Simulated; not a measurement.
Computed results, one entry a study.

```json
{"subject": "Lu (hcp): relaxation for a chemical potential", "lattice_ang": [[3.4468, 0.0, -0.0], [-1.7234, 2.985, 0.0], [-0.0, 0.0, 5.3488]], "atoms": [["Lu", 0.3333, 0.6667, 0.25], ["Lu", 0.6667, 0.3333, 0.75]], "method": "plane-wave PAW DFT, PBEsol; relaxation of a reference phase for chemical potentials; PAW set soft_1", "program": "unnamed code", "settings": "cutoff 420 eV, 13×13×7 k-mesh, smearing width 0.05 eV, PAW set soft 1", "cost": "1 run, 12 s in all on 4 threads of Arm Neoverse V1, shared host (the runs of this entry)", "results": {"volume_per_atom_start_and_end": "29.50 and 27.52 Å³", "cell_vectors_at_the_end_lengths": "3.447, 3.447, 5.349 Å"}}
```

[Logs are printed without paths, hosts, clocks, repeated set-up lines and the standing remarks that a program may print on its own settings, such as how far it seeks lower states.]

[Hosts, paths, dates, database ids (printed as entryN), source tags and the programs' standing remarks are cut or masked in the printed files.]
